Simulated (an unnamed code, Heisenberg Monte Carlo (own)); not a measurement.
**BaMn2Sb2: checking a spin model with pencil and paper**

The couplings of BaMn2Sb2 come from one DFT run. What ordering temperature do they give in mean field, and can the program's values be reproduced by hand?

Main program and level: unnamed code; PBE; plane-wave spin-polarised DFT, collinear, default PAW files, exchange couplings from one run's states.

The experiments to compare with:

For BaMn2Sb2, tetragonal ThCr2Si2-type (Sn-flux crystal, 3 T), “Antiferromagnetism in semiconducting SrMn2Sb2 and BaMn2Sb2 single crystals” (2017, arxiv:1710.05976) gives, by derivative of magnetic susceptibility: ordering temperature (Neel temperature) 450 ± 5 K [from the peak in the susceptibility derivative; linear extrapolation of chi_c suggests …].

In doubt: couplings from runs with rigid moments are approximate, which bears on exchange couplings and what follows from them; warnings of the run leave room for a lower electronic state (unnamed code), so energies may not be the lowest and differences between runs may mislead.

### 1. Set-up

It takes space group I4/mmm (No. 139, tetragonal). Conventional cell: a = 4.530 Å, b = 4.530 Å, c = 12.944 Å, α = 90.00°, β = 90.00°, γ = 90.00°. Nearest to Ba lie 8 Sb at 3.66 Å and 8 Mn at 3.95 Å. Nearest to Mn lie 4 Sb at 2.70 Å and 4 Mn at 3.20 Å and 4 Ba at 3.95 Å. Nearest to Sb lie 4 Mn at 2.70 Å and 1 Sb at 3.53 Å and 4 Ba at 3.66 Å. Farther neighbours are not listed.

As a file:

```cif
data_structure
_symmetry_space_group_name_H-M 'P 1'
_symmetry_Int_Tables_number 1
_cell_length_a 7.2213
_cell_length_b 7.2213
_cell_length_c 7.2213
_cell_angle_alpha 143.438
_cell_angle_beta 143.438
_cell_angle_gamma 52.668
_cell_volume 132.83
loop_
_atom_site_label
_atom_site_type_symbol
_atom_site_fract_x
_atom_site_fract_y
_atom_site_fract_z
_atom_site_occupancy
Ba1 Ba 0.00000 0.00000 0.00000 1
Mn2 Mn 0.75000 0.25000 0.50000 1
Mn3 Mn 0.25000 0.75000 0.50000 1
Sb4 Sb 0.63623 0.63623 0.00000 1
Sb5 Sb 0.36377 0.36377 0.00000 1
```

### 2. Given

Input file input.yaml:

```yaml
crystal:
  lattice:
    - [-2.265153, 2.265153, 6.471912]
    - [2.265153, -2.265153, 6.471912]
    - [2.265153, 2.265153, -6.471912]
  atoms:
    - { symbol: Ba, position: [0.0, 0.0, 0.0] }
    - { symbol: Mn, position: [0.75, 0.25, 0.5], spin: 3.7 }
    - { symbol: Mn, position: [0.25, 0.75, 0.5], spin: -3.7 }
    - { symbol: Sb, position: [0.636233, 0.636233, 0.0] }
    - { symbol: Sb, position: [0.363767, 0.363767, 0.0] }
magnetization:
  spin_polarized: true
kpoints:
  mp_grid: { grid: [10, 10, 10] }
  band_path:
    path:
      - [0.0, 0.0, 0.0]
      - [0.0, 0.0, 0.5]
      - [0.25, 0.25, 0.25]
      - [0.0, 0.5, 0.0]
      - [0.0, 0.0, 0.0]
      - [0.5, 0.5, -0.5]
      - [0.280624562, 0.719375438, -0.280624562]
    npoints: 11
hamiltonian:
  xc: pbe
scf:
  occupations: { method: fermi_dirac, width: 0.1 }
  lower_state_search: "off"
output:
  write_bands: true
  eigenstates:
    nscf_kmesh: { grid: [14, 14, 14] }
    top_band: c52
    exchange_couplings: { magnetic: [{ species: Mn }] }
checkpoint:
  read: ground.run
```

On the command line:

```
$ dft run input.yaml --threads 4 --pin off --max-ram 8192MiB --backend cpu --events-out ev --progress --plain --runs-dir out
```

Numbers of over 12 decimals in the logs are rounded to 6 here.

What it wrote:

```text
[...]
k-point 0 ↑: bands = [... 31 lower, 8.5392, 10.2352, 10.2352, 10.5831, 11.0347, 11.1911, 11.7652, 12.7802, ... 8 higher]
  k-point 1 ↑: bands = [... 31 lower, 8.5645, 9.8666, 9.8851, 10.6534, 11.2656, 11.2724, 11.7883, 12.3252, ... 8 higher]
  k-point 2 ↑: bands = [... 31 lower, 8.5292, 9.3673, 9.4264, 10.7174, 11.2285, 11.4692, 11.8376, 11.9884, ... 8 higher]
  k-point 101 ↓: bands = [... 31 lower, 9.0894, 9.5313, 10.3480, 10.3480, 10.8736, 10.9117, 11.7734, 12.3088, ... 8 higher]
[key lines of the parts left out:]
SCF converged after 3 iterations
Magnetization: -0.0000 μB (35.0000 up, 35.0000 down)
Free energy (F): -26718.194357 eV
Fermi energy:    10.780308 eV
```

Wall time 6.5 min (4 threads of Arm Neoverse V1, shared host); peak memory 3 GiB.

No rotation is typed; constrained moments failed or did not fit here, and the run fell back to rigid ones.

This run about the antiferromagnetic state, at rigid moments, gave the couplings below. The convention is E = −Σ J_ij e_i·e_j over ordered pairs of unit vectors, so every pair counts twice and J > 0 favours parallel moments. The Mn atoms that carry the moments see the same couplings, so one of them stands for all; s is +1 for neighbours whose moment is parallel in this state and −1 for opposed ones.

```tsv
distance (Å)	neighbours z	s	J (meV)
3.20	4	-1	-36.1
4.53	4	+1	-10.4
6.41	4	+1	-0.768
6.47	2	-1	0.0821
7.16	8	-1	0.558
7.22	8	+1	0.78
7.90	4	-1	0.254
7.90	4	-1	-1.92
```

Shells beyond 7.90 Å are left out: from this cut on the running sum stays, over the next shells, within 2.5 % of the sum out to 11.6 Å, so closeness to the program's value is partly built in; the exercise shows the formula.

### 3. Mean-field temperature

Replace the neighbours of one spin by their thermal mean, ⟨e_j⟩ = s_j m ẑ. Since each pair enters the energy twice, the spin feels E = −h e_z with h = 2 J₀ m and J₀ = Σ z s J. A classical unit vector in this field has m = L(h/k_BT), and the Langevin function starts as L(x) ≈ x/3. A solution with m ≠ 0 first appears where 2 J₀/(3 k_BT) = 1.

| distance (Å) | z × s × J | term (meV) | running J₀ (meV) | 2 J₀/3k_B (K) |
| --- | --- | --- | --- | --- |
| 3.20 | 4 × (-1) × (-36.1) | 144 | 144 | 1117 |
| 4.53 | 4 × (+1) × (-10.4) | -41.6 | 103 | 795 |
| 6.41 | 4 × (+1) × (-0.768) | -3.07 | 99.7 | 772 |
| 6.47 | 2 × (-1) × (0.0821) | -0.164 | 99.6 | 770 |
| 7.16 | 8 × (-1) × (0.558) | -4.46 | 95.1 | 736 |
| 7.22 | 8 × (+1) × (0.78) | 6.24 | 101 | 784 |
| 7.90 | 4 × (-1) × (0.254) | -1.02 | 100 | 776 |
| 7.90 | 4 × (-1) × (-1.92) | 7.68 | 108 | 836 |

With k_B = 0.08617 meV/K: T = 2 × 108.0 / (3 × 0.08617) = 836 K. The program, summing all shells, gives 836 K.

### 4. A check against total energies

The energy of a collinear order is −Σ z s J a spin, with the signs s of that order. Summed by program over every pair out to 11.6 Å, against the free energies of self-consistent runs at a smearing of 0.1 eV (meV a magnetic atom, above «antiferro +−»; q in fractions of the reciprocal vectors of the smallest cell):

| typed order | from the couplings | self-consistent | largest moment (μB) |
| --- | --- | --- | --- |
| antiferro q=(1/2,1/2,1/2) +−−+ | 23.7 | 20.4 | 3.64 |
| antiferro q=(0,0,1/2) +−−+ | 76.9 | 88.3 | 3.65 |
| antiferro q=(0,1/2,0) +−+− | 113 | 118 | 3.64 |
| ferro ++ | 289 | 214 | 3.58 |
| antiferro q=(1/2,1/2,1/2) +−+− | 296 | 237 | 3.59 |

### 5. What came out

| Quantity | Value |
| --- | --- |
| J₀ from the table | 108 meV |
| mean-field temperature by hand | 836 K |
| mean-field temperature of the program | 836 K |

What this shows: The table gives J₀ = 108 meV and a mean-field temperature of 836 K, 0.092 % from the program's value. Summed by distance, the neighbours at 3.20 Å support the order most, with 144 meV. The negative terms, 5 of 8, work against the order and lower J₀ by 50.3 meV together. The couplings miss the energies of the other orders by up to 35 %; leaving out the last 1 Å of pairs moves the sums by up to 1.72 meV. Fluctuations lower the estimate: 360 K by Tyablikov, 428 K by Monte Carlo (own code), smoothed heat-capacity peak and 471 K by its susceptibility peak, against 836 K in mean field.

To bear in mind: The temperatures are classical; quantum spins would order higher, so which level comes nearest to experiment can rest on a cancellation. On simple test lattices, Monte Carlo cells of this size put the heat-capacity peak about 5 % under the transition. This exercise is set only for crystals whose listed pairs give the program's mean-field value within 4 %, so that agreement is no test of the method. Temperatures are for classical spins of fixed length. Couplings at rigid moments can miss size and sign. The cell is a computed entry of a database, at its computed volume; whether it is the phase that this substance takes at low temperature was not checked, so the results belong to this structure alone. The program's own search for lower states was off in the run that this rests on.

Comparison with the measured values:

```
                quantity  measured  mean field, by hand      Tyablikov  Monte Carlo (own code), smoothed heat-capacity peak  its susceptibility peak
ordering temperature (K)       450        836 (+85.7 %)  360 (-19.9 %)                                         428 (-4.9 %)             471 (+4.7 %)
```

Measured values from arxiv:1710.05976 (2017).

**Verdict.** For the ordering temperature, of the levels listed nearest comes its susceptibility peak (+4.7 %) and farthest mean field, by hand (+85.7 %). No cell relaxation is part of this session.

[Logs and program files are shortened in this print: banners, set-up blocks, solver, clock and traceback lines can be left out without a mark of their own.]

[Logs are printed without paths, hosts, clocks, repeated set-up lines and the standing remarks that a program may print on its own settings, such as how far it seeks lower states.]

[Hosts, paths, dates, database ids (printed as entryN), source tags and the programs' standing remarks are cut or masked in the printed files.]

[Where a cell is said to come from a database of computed structures, the database is the Materials Project.]
